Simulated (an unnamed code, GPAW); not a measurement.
# Accuracy in the optics of SnS2 (model structure)

Settings are changed, step by step, from a base run on SnS2 (model structure). The structure is a model built here, which may or may not match a known phase. The cell is first relaxed with the unnamed code.

Method: DFT, revPBE, plane-wave PAW (GPAW data sets), scalar-relativistic, RPA, optical limit, in GPAW 26.7.0.

## Step 1: Starting point

The cell holds 3 atoms: 1 Sn and 2 S. Cell: a = 3.250 Å, b = 3.250 Å, c = 29.124 Å, α = 90.0°, β = 90.0°, γ = 60.0°. All Ti replaced by Sn in a single layer of TiS2. Vacuum lies along c. The height across the vacuum is the one that the program set for its solve, not the one typed.

## Step 2: Relaxation

Spectra hang on bond lengths, so the cell is first brought to its minimum.

This step: DFT, revPBE, plane-wave PAW, default files, scalar-relativistic, relaxation (unnamed code).

input.yaml reads:

```yaml
crystal:
  lattice:
    - [3.2495790514, -8.0e-10, 0.0]
    - [1.62491352, 2.8141464184, 0.0]
    - [0.0, 0.0, 18.80506101]
  atoms:
    - { symbol: Sn, position: [0.0, 0.0, 0.5000806] }
    - { symbol: S, position: [0.33278501, 0.33278501, 0.57077285] }
    - { symbol: S, position: [0.66604039, 0.66604039, 0.42922715] }
  periodic: [true, true, false]
kpoints:
  mp_grid: { grid: [8, 8, 1] }
scf:
  occupations: { method: fermi_dirac, width: 0.05 }
hamiltonian:
  xc: revpbe
output:
  forces: true
  stress: true
relax:
  f_tol: 0.02
  max_steps: 50
  cell: {}
```

Run with:

```console
$ dft run input.yaml --threads 1 --pin off --max-ram 4096MiB --backend cpu --events-out ev --progress --plain --runs-dir out
```

Numbers of over 12 decimals in the logs are rounded to 6 here.

Output:

```text
[...]
F+E_penalty+E_count = -7840.62626064 eV   max|allowed force component| = 3.013e-4 eV/Å   (the final SCF, on the basis selected at the relaxed cell)
  cell:  # Å, volume = 350.8132 Å³
    - [3.729499, -8.250810435998053e-5, 0]
    - [1.864820, 3.229800, 0]
    - [0, 0, 29.123551]
  atoms:
    - { symbol: Sn, position: [-0.000391326, -0.000391326, 0.322867] }
    - { symbol: S, position: [0.332942, 0.332942, 0.373661] }
    - { symbol: S, position: [0.666275, 0.666275, 0.272074] }
[key lines of the parts left out:]
SCF converged after 6 iterations
Free energy (F): -7840.626261 eV
Fermi energy:    -5.958111 eV
P = ½ c Tr σ = -0.0013 N/m
```

It took 97 s on 1 thread of Arm Neoverse V1, shared host; peak memory 0.48 GiB.

With the open boundary the program solves in a cell lengthened to 29.1 Å along the normal; volumes below are of that cell.

Relaxation path:

```tsv
step	energy less that of the first step (eV)	largest force component (eV/Å)	volume (Å³)
1	0.0000	6.2426	266.33
2	-2.1101	1.3819	278.70
3	-2.8506	0.7219	306.31
4	-3.1642	0.1881	334.79
5	-3.1970	0.0369	346.72
6	-3.1980	0.0023	349.70
7*	-3.2113	0.0094	349.70
8	-3.2114	0.0241	350.94
9	-3.2114	0.0003	350.81
10*	-3.2115	0.0003	350.81
```

Relaxation steps marked * repeat the geometry before them on a plane-wave basis chosen anew for their cell, so energy and pressure can jump there.

The run keeps the 2 symmetry operations that it works with, so distortions that break them were not tested.

```tsv
cell as run	before	after	change
a (Å)	3.250	3.729	+14.8 %
b (Å)	3.250	3.729	+14.8 %
```

The atoms that moved most (Å, along periodic axes as changes of fractional coordinates times the final cell, across vacuum about the mean position):

```tsv
atom	dx	dy	dz	length
S2	0.001	0.001	0.149	0.149
S3	0.001	0.001	-0.148	0.148
```

Final coordinates:

```xyz
3
Lattice="3.7295 -0.0001 0.0000 1.8648 3.2298 0.0000 0.0000 0.0000 29.1236" Properties=species:S:1:pos:R:3
Sn   -0.0022   -0.0013    9.4030
S     1.8626    1.0753   10.8823
S     3.7274    2.1519    7.9237
```

The relaxation ends with a largest force component of 3.0e-4 eV/Å.

## Step 3: Ground state

The self-consistent density comes first; it also tells whether there is a gap, which decides the occupations and the need for a Drude term.

This step: DFT, revPBE, plane-wave PAW (GPAW data sets), scalar-relativistic, ground state (GPAW 26.7.0).

The cell differs from the one that the last finished run ended in (c 29.124 → 18.805 Å).

gs.py reads:

```python
from ase import Atoms
from ase.dft.bandgap import bandgap
from gpaw import GPAW, PW, FermiDirac

atoms = Atoms(['Sn', 'S', 'S'],
              cell=[[3.729499088377, -0.000082162290, 0.000000000000],
                    [1.864820698819, 3.229799872780, 0.000000000000],
                    [0.000000000000, 0.000000000000, 18.805061010000]],
              scaled_positions=[[0.999608673900, 0.999608673900, 0.500000000000],
                                [0.332942007233, 0.332942007233, 0.578664318700],
                                [0.666275340567, 0.666275340567, 0.421335681300]],
              pbc=[True, True, False])
atoms.calc = GPAW(mode=PW(500), xc='revPBE', kpts={'size': (7, 7, 1), 'gamma': True},
                  occupations=FermiDirac(0.05), maxiter=150, txt='gs.txt')
print('energy (eV)', atoms.get_potential_energy())
print('Fermi level (eV)', atoms.calc.get_fermi_level())
print('valence electrons', atoms.calc.get_number_of_electrons())
print('gap (eV)', bandgap(atoms.calc, output=None)[0])
print('direct gap (eV)', bandgap(atoms.calc, direct=True, output=None)[0])
atoms.calc.write('gs.gpw')
```

Run with:

```console
$ OMP_NUM_THREADS=1 python gs.py
```

Output:

```text
__  _  _
 | _ |_)|_||  |
 |__||  | ||/\| - 26.7.0

Versions:
  Python: 3.12.14
  ASE:    3.29.0
  Numpy:  2.5.5
  Scipy:  1.18.1
  Libxc:  7.0.0

Input parameters:
  mode=PW(ecut=500.0),
  kpts=MonkhorstPack(size=(7, 7, 1), gamma=True),
  maxiter=150,
  occupations=Occupations(name='fermi-dirac', width=0.05, fixmagmom=False),
  xc=XC(name='revPBE')

Diagonalizing LCAO Hamiltonian
Converting LCAO to pw mode

       S
[...]
|         15 |         1.992 |     0.000 |
|         16 |         1.992 |     0.000 |

Gap: 1.718 eV
Transition (v -> c):
  (s=0, k=2, n=12, [0.14, 0.00, 0.00]) -> (s=0, k=12, n=13, [0.43, 0.00, 0.00])
Direct/indirect transitions are different
Direct gap: 1.916 eV
Transition at: (s=0, k=12, n=12, [0.43, 0.00, 0.00])
vacuum-level: 3.392  # V

--- standard output ---
energy (eV) -12.617433
Fermi level (eV) -2.535587
valence electrons 26.0
gap (eV) 1.717576
direct gap (eV) 1.916027
[key lines of the parts left out:]
Converged in 10 steps
Free energy:     -12.617433
dipole moment: (18.506219, 10.684027, 0.000050)  # |e|*Ang
```

Read-outs, printed or worked out from the files:

| Property | Result |
| --- | --- |
| energy | -12.62 eV |
| Fermi energy | -2.536 eV |
| gap on the k-mesh | 1.718 eV |
| direct gap on the mesh | 1.916 eV |
| electrons | 26 |

There is a gap, 1.72 eV on this mesh (points off the mesh can give less), so no carriers' term is needed.

## Step 4: Bands for the response

At the fixed density, many empty bands are solved on the mesh of the response, since the spectrum sums over them.

This step: DFT, revPBE, plane-wave PAW (GPAW data sets), scalar-relativistic, bands at fixed density (GPAW 26.7.0).

nscf.py reads:

```python
from ase.dft.bandgap import bandgap
from gpaw import GPAW, FermiDirac

calc = GPAW('gs.gpw').fixed_density(kpts={'size': (24, 24, 1), 'gamma': True}, nbands=57, convergence={'bands': 51},
                                    occupations=FermiDirac(0.001), txt='nscf.txt')
print('gap (eV)', bandgap(calc, output=None)[0])
print('direct gap (eV)', bandgap(calc, direct=True, output=None)[0])
print('top band over the Fermi level (eV)', min(calc.get_eigenvalues(kpt=k)[50] for k in range(len(calc.get_ibz_k_points()))) - calc.get_fermi_level())
calc.write('full.gpw', mode='all')
```

Run with:

```console
$ OMP_NUM_THREADS=1 python nscf.py
```

Output:

```text
Diagonalizing LCAO Hamiltonian
Converting LCAO to pw mode
convergence criteria:
- Maximum integral of absolute [eigenst]ate change: 4e-08 eV^2 / valence electron
maximum number of iterations: 150

SCF iterations
|iter     |      energy | eigst |  dens |
|iter:   1||             | +3.59 |       |
|iter:   2||             | +2.18 |       |
|iter:   3||             | +1.28 |       |
[...]
|iter:  13||             | -6.53 |       |
|iter:  14||             | -7.03 |       |
|iter:  15||             | -7.43c|       |
SCF steps: 15
  __  _  _
 | _ |_)|_||  |
 |__||  | ||/\| - 26.7.0

Versions:
  Python: 3.12.14
  ASE:    3.29.0
  Numpy:  2.5.5
  Scipy:  1.18.1
  Libxc:  7.0.0

Input parameters:
  mode=PW(ecut=500.0),
  convergence={'bands': 51},
  gpts=array([20, 20, 98]),
  kpts=MonkhorstPack(size=(24, 24, 1), gamma=True),
  maxiter=150,
  nbands=57,
  occupations=Occupations(name='fermi-dirac', width=0.001, fixmagmom=False),
  parallel={},
  xc=XC(name='revPBE')

--- standard output ---
gap (eV) 1.627622
direct gap (eV) 1.842788
top band over the Fermi level (eV) 18.616589
```

Numbers from this step:

| Property | Result |
| --- | --- |
| gap on the k-mesh | 1.628 eV |
| direct gap on the mesh | 1.843 eV |

## Step 5: Dielectric function, RPA

Transitions between filled and empty bands, summed over the zone, give the optical response, so mesh, band count and broadening shape it.

The induced potential is part of this response.

This step: DFT, revPBE, plane-wave PAW (GPAW data sets), scalar-relativistic, RPA, optical limit (GPAW 26.7.0).

df.py reads:

```python
from gpaw.response.df import DielectricFunction

df = DielectricFunction('full.gpw', frequencies={'type': 'nonlinear', 'domega0': 0.03, 'omega2': 8},
                        ecut=50,
                        eta=0.1,
                        nbands=51,
                        truncation='2D',
                        txt='df.txt')
for direction in ['x', 'y', 'z']:
    df.get_polarizability(xc='RPA', direction=direction, filename=f'df_{direction}.csv')
```

Run with:

```console
$ OMP_NUM_THREADS=1 python df.py
```

Output:

```text
Using integrator: PointIntegrator
NonLinearFrequencyDescriptor(from 0.000 to 42.001 eV, 442 points)
Nonperiodic BCs:  [False False  True]
Using integrator: PointIntegrator
NonLinearFrequencyDescriptor(from 0.000 to 42.001 eV, 442 points)
Nonperiodic BCs:  [False False  True]

Calculating chi0 body with:
    Ground state adapter containing:
    Number of spins: 1
    Number of kpoints: 576
    Number of irreducible kpoints: 157
    Number of completely occupied states: 13
    Number of partially occupied states: 13

    Linear response parametrization:
    q_c: [0.0, 0.0, 0.0]
[...]
Calculating chi0 optical extensions with:
    Ground state adapter containing:
    Number of spins: 1
    Number of kpoints: 576
    Number of irreducible kpoints: 157
    Number of completely occupied states: 13
    Number of partially occupied states: 13

    Linear response parametrization:
    Number of frequency points: 442
    Planewave cutoff: 50.0
    Number of bands: 51
    Number of planewaves: 177
    Broadening (eta): 0.1
Integrating chi0 head and wings.

Symmetries of q_c:
    Direct symmetries (Uq -> q): 2
    Indirect symmetries (TUq -> q): 2
In total 4 allowed symmetries.

157 groups of equivalent kpoints. 72.743056% reduction.

Integral kind: spectral function wings
```

This step gave:

```
static polarisability along x : 3.077 Å
strongest absorbance peak     : 5.190 eV
peak absorbance               : 18.99 %
```

The absorbance of the free sheet, E ∥ x or y has structure finer than the step of the table below, so its rows give means over 0.5 eV, whole bins alone (the curve runs from 0 to 15.0 eV). Peaks (eV: height): 3.98: 14.2, 5.17: 18.9, 7.04: 14.9, 8.96: 8.77.

Values under the direct gap are tails of Lorentzian lines. Absorbance of the free sheet, E ∥ x or y against photon energy; means over each step:

```tsv
photon energy (eV)	absorbance of the free sheet, E ∥ x or y (%)
0.5	0.00560
1.0	0.0244
1.5	0.0774
2.0	0.431
2.5	1.47
3.0	3.78
3.5	5.07
4.0	12.0
4.5	10.7
5.0	14.9
5.5	15.0
6.0	11.9
6.5	12.2
7.0	13.5
7.5	8.76
8.0	5.77
8.5	5.60
9.0	8.24
9.5	7.90
10.0	7.66
10.5	5.75
11.0	4.75
11.5	4.61
12.0	4.24
12.5	4.05
13.0	3.79
13.5	3.40
14.0	3.57
14.5	3.53
```

## Step 6: Scissors of 1.5 eV

The gap is opened by hand; the transitions move up and the static response falls.

Changes to df.py since step 5:

```diff
@@ -7,4 +7,5 @@
                         truncation='2D',
+                        eshift=1.5,
                         txt='df.txt')
-for direction in ['x', 'y', 'z']:
+for direction in ['x']:
     df.get_polarizability(xc='RPA', direction=direction, filename=f'df_{direction}.csv')
```

Run with:

```console
$ OMP_NUM_THREADS=1 python df.py
```

Output:

```text
Using integrator: PointIntegrator
NonLinearFrequencyDescriptor(from 0.000 to 42.001 eV, 442 points)
Nonperiodic BCs:  [False False  True]
Using integrator: PointIntegrator
NonLinearFrequencyDescriptor(from 0.000 to 42.001 eV, 442 points)
Nonperiodic BCs:  [False False  True]

Calculating chi0 body with:
    Ground state adapter containing:
    Number of spins: 1
    Number of kpoints: 576
    Number of irreducible kpoints: 157
    Number of completely occupied states: 13
    Number of partially occupied states: 13

    Linear response parametrization:
    q_c: [0.0, 0.0, 0.0]
[...]
Calculating chi0 optical extensions with:
    Ground state adapter containing:
    Number of spins: 1
    Number of kpoints: 576
    Number of irreducible kpoints: 157
    Number of completely occupied states: 13
    Number of partially occupied states: 13

    Linear response parametrization:
    Number of frequency points: 442
    Planewave cutoff: 50.0
    Number of bands: 51
    Number of planewaves: 177
    Broadening (eta): 0.1
Integrating chi0 head and wings.

Symmetries of q_c:
    Direct symmetries (Uq -> q): 2
    Indirect symmetries (TUq -> q): 2
In total 4 allowed symmetries.

157 groups of equivalent kpoints. 72.743056% reduction.

Integral kind: spectral function wings
```

Numbers from this step:

| Item | Value |
| --- | --- |
| static polarisability along x | 2.390 Å |
| strongest absorbance peak | 6.694 eV |
| peak absorbance | 23.20 % |

The absorbance of the free sheet has structure finer than the step of the table below, so its rows give means over 0.5 eV, whole bins alone (the curve runs from 0 to 15.0 eV). Peaks (eV: height): base run 3.98: 14.2, 5.17: 18.9, 7.04: 14.9, 8.96: 8.77; scissors of 1.5 eV 5.47: 18.6, 6.71: 23.1, 8.52: 17.6, 10.45: 10.2.

The runs together. The absorbance of the free sheet by photon energy; means over each step:

```tsv
photon energy (eV)	base run (%)	scissors of 1.5 eV (%)
0.5	0.00560	0.00207
1.0	0.0244	0.00822
1.5	0.0774	0.0200
2.0	0.431	0.0409
2.5	1.47	0.0795
3.0	3.78	0.172
3.5	5.07	0.760
4.0	12.0	2.34
4.5	10.7	5.58
5.0	14.9	7.11
5.5	15.0	15.8
6.0	11.9	13.8
6.5	12.2	18.5
7.0	13.5	18.3
7.5	8.76	14.5
8.0	5.77	14.7
8.5	5.60	16.1
9.0	8.24	10.5
9.5	7.90	6.92
10.0	7.66	6.60
10.5	5.75	9.57
11.0	4.75	9.15
11.5	4.61	8.81
12.0	4.24	6.64
12.5	4.05	5.46
13.0	3.79	5.27
13.5	3.40	4.82
14.0	3.57	4.59
14.5	3.53	4.28
```

The static polarisability goes from 3.08 to 2.39 Å and the strongest peak goes from 5.19 to 6.69 eV.

(Continued in part 2 of 2.)

[Machine, clock and banner lines and Python warnings are left out of the logs.]

[Logs are printed without paths, hosts, clocks, repeated set-up lines and the standing remarks that a program may print on its own settings, such as how far it seeks lower states.]

[Hosts, paths, dates, database ids (printed as entryN), source tags and the programs' standing remarks are cut or masked in the printed files.]
